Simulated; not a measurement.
# Collinear magnetic orders of EuSi3Ni, part 2 of 2

Aim: find out whether EuSi3Ni carries moments, and which collinear order costs least.

Plane-wave spin-polarised DFT; first run at PBEsol with U = 6 eV on Eu f; each input names its own settings.

So far, largest site moment (μB): step 2 (run 1 (ferro ++)) 6.81; step 3 (start moments [7.0, 0.0, 0.0, 0.0, -1.0] μB, initial order …) 6.81.

In doubt: couplings from runs with rigid moments are approximate, which bears on exchange couplings and what follows from them.

## (4) Order 3, typed as antiferro q=(0,1/2,0) +−+− (continued)

Level of this step: PBEsol with U = 6 eV on Eu f; plane-wave spin-polarised DFT, collinear, default PAW files, self-consistent single point.

Site moment by atom:

| atom | site moment (μB) |
| --- | --- |
| Eu1 | 6.82 |
| Eu2 | -6.82 |
| Si3 | 0.00 |
| Si4 | 0.00 |
| Si5 | 0.00 |
| Si6 | 0.00 |
| Si7 | 0.00 |
| Si8 | 0.00 |
| Ni9 | 0.00 |
| Ni10 | 0.00 |

The run ends antiferromagnetic, with moments up to 6.82 μB; some typed moments fell under 0.15 μB, 0.776 meV an atom above the first run in free energy.

## (5) Order 4, typed as antiferro q=(1/2,1/2,1/2) +−+−

A self-consistent run from these starting moments shows which magnetic state they lead to.

The cell is doubled to 10 atoms to hold this order.

This run holds the same structure in another cell (a 5.608 → 11.216 Å, b 11.216 → 9.575 Å, c 5.608 → 4.129 Å, α 136.8 → 90.0°, β 136.8 → 68.4°, γ 62.8 → 31.4°).

File input.yaml:

```yaml
crystal:
  lattice:
    - [-4.12944142, 4.12944142, 9.57543692]
    - [0.0, 0.0, 9.57543692]
    - [0.0, 4.12944142, 0.0]
  atoms:
    - { symbol: Eu, position: [0.0, 0.98565035, 0.0], spin: 7.0 }
    - { symbol: Eu, position: [0.5, 0.98565035, 0.0], spin: -7.0 }
    - { symbol: Si, position: [0.0, 0.24090589, 0.5] }
    - { symbol: Si, position: [0.5, 0.24090589, 0.5] }
    - { symbol: Si, position: [0.5, 0.74090589, 0.5] }
    - { symbol: Si, position: [0.0, 0.74090589, 0.5] }
    - { symbol: Si, position: [0.0, 0.39658321, 0.0] }
    - { symbol: Si, position: [0.5, 0.39658321, 0.0] }
    - { symbol: Ni, position: [0.0, 0.63595466, 0.0], spin: 1.0 }
    - { symbol: Ni, position: [0.5, 0.63595466, 0.0], spin: -1.0 }
magnetization:
  spin_polarized: true
kpoints:
  mp_grid: { grid: [7, 14, 14] }
hamiltonian:
  xc: pbesol
  hubbard:
    sites: [{ species: Eu, l: f, u_eff: 6.0 }]
    projectors: ortho-atomic
scf:
  occupations: { method: fermi_dirac, width: 0.1 }
  lower_state_search: "off"
checkpoint:
  write: ground.run
  compress: false
  write_wavefunctions: false
  write_every: 100000
```

The run is started by

```sh
dft run input.yaml --threads 4 --pin off --max-ram 8192MiB --backend cpu --events-out ev --progress --plain --runs-dir out
```

Numbers of over 12 decimals in the logs are rounded to 6 here.

What it wrote:

```text
[...]
Free energy (F): -32673.365924 eV
[...]
Internal energy: -32673.259315 eV  (E = F + TS)
E sigma→0 (E₀):  -32673.312619 eV
Entropy (-TS):   -0.106609 eV (-10.661 meV/atom)
Fermi energy:    12.543137 eV
[...]
Occupation matrices written to <dir>
[key lines of the parts left out:]
SCF converged after 17 iterations
Magnetization: 0.0000 μB (47.0000 up, 47.0000 down)
```

Elapsed: 48 s, on 4 threads of Intel Xeon Platinum 8488C (Sapphire Rapids), shared host; peak memory 2.4 GiB; 3.1 min of CPU time.

The run ends antiferromagnetic, with moments up to 6.82 μB; some typed moments fell under 0.15 μB, 0.140 meV an atom above the first run in free energy.

## (6) Start 5: antiferro q=(1/2,1/2,1/2) +−−+

The density is converged from the given moments; the state reached depends on that start.

This order needs a doubled cell of 10 atoms.

Edit input.yaml of step 5 so:

```diff
@@ -14,4 +14,4 @@
     - { symbol: Si, position: [0.5, 0.39658321, 0.0] }
-    - { symbol: Ni, position: [0.0, 0.63595466, 0.0], spin: 1.0 }
-    - { symbol: Ni, position: [0.5, 0.63595466, 0.0], spin: -1.0 }
+    - { symbol: Ni, position: [0.0, 0.63595466, 0.0], spin: -1.0 }
+    - { symbol: Ni, position: [0.5, 0.63595466, 0.0], spin: 1.0 }
 magnetization:
```

What it wrote:

```text
[...]
Crystal: 10 atoms, lattice volume = 163.283 Å³
Basis set: ecut = 420 eV, 3193 PW (Γ), FFT grids on a1−a2−a3, a2, a3
Bands: 66, of which v1, the nominal top of the filled ones, is band 47 counted from 1 (46 counted from 0)
Symmetry: 8 space group operations
[...]
k-points: 144 of 1372 (time reversal used)
[...]
Free energy (F): -32673.365924 eV
[...]
Internal energy: -32673.259315 eV  (E = F + TS)
E sigma→0 (E₀):  -32673.312619 eV
Entropy (-TS):   -0.106609 eV (-10.661 meV/atom)
Fermi energy:    12.543136 eV
[...]
Occupation matrices written to <dir>
[key lines of the parts left out:]
SCF converged after 17 iterations
Magnetization: 0.0000 μB (47.0000 up, 47.0000 down)
```

Elapsed: 49 s, on 4 threads; peak memory 2.4 GiB; 3.2 min of CPU time.

The run ends antiferromagnetic, with moments up to 6.82 μB; some typed moments fell under 0.15 μB, 0.140 meV an atom above the first run in free energy.

## (7) Ranking

Lowest of the starts tried; no proof of the ground state; magnetic atoms are those with over 0.25 μB in the lowest state with moments; «order kept» is no where a typed moment turned over or fell under 0.15 μB. Ranking, by row:

| typed order | final state | order kept | energy over the lowest (meV an atom) | energy (meV a magnetic atom) | largest moment (μB) | net moment (μB a cell) | atoms |
| --- | --- | --- | --- | --- | --- | --- | --- |
| ferro ++ | ferromagnetic | no | 0 | 0 | 6.814 | 6.896 | 5 |
| ferri +- | ferromagnetic | no | 0 | 0 | 6.814 | 6.896 | 5 |
| antiferro q=(1/2,1/2,1/2) +-+- | antiferromagnetic | no | 0.14 | 0.699 | 6.819 | 0 | 10 |
| antiferro q=(1/2,1/2,1/2) +--+ | antiferromagnetic | no | 0.14 | 0.699 | 6.819 | 0 | 10 |
| antiferro q=(0,1/2,0) +-+- | antiferromagnetic | no | 0.776 | 3.878 | 6.818 | 0 | 10 |

## (8) Results

```
lowest state found                : ferromagnetic (typed ferro ++)
largest site moment in that state : 6.81 μB
net moment a cell in that state   : 6.9 μB
next state                        : antiferromagnetic, 0.699 meV a magnetic atom higher
```

Of the runs that finished, the ferromagnetic state from the start «ferro ++» lies lowest, with moments up to 6.81 μB, 0.70 meV a magnetic atom below the next, an antiferromagnetic state. The two lowest states lie so close that the mesh, the functional or spin–orbit coupling could swap them. A coupling run on the lowest state with moments reads a negative rotation (-0.27 meV a cell at q = (0.07, -0.07, 0.07) of its cell, a point of a coarse mesh), so another order, collinear or not, may lie lower; for orders in the ranking the self-consistent energies outweigh this reading. These are free energies at a smearing of 0.1 eV; extrapolated to zero width the step to the next state is 0.809 meV a magnetic atom.

What this leaves open: Only free energies at a smearing of 0.1 eV are compared; with states at the Fermi level the differences shift at zero width. Only 3 distinct end states were reached, which is no proof of the ground state: further patterns and wavevectors are not in the ranking. The cell is a computed entry of a database, at its computed volume; whether it is the phase that this substance takes at low temperature was not checked, so the results belong to this structure alone. The program's own search for lower states was off in the run that this rests on. The 4f shell is half filled, so it carries no orbital moment to first order.

[Logs and program files are shortened in this print: banners, set-up blocks, solver, clock and traceback lines can be left out without a mark of their own.]

[Logs are printed without paths, hosts, clocks, repeated set-up lines and the standing remarks that a program may print on its own settings, such as how far it seeks lower states.]

[Hosts, paths, dates, database ids (printed as entryN), source tags and the programs' standing remarks are cut or masked in the printed files.]

[Where a cell is said to come from a database of computed structures, the database is the Materials Project.]
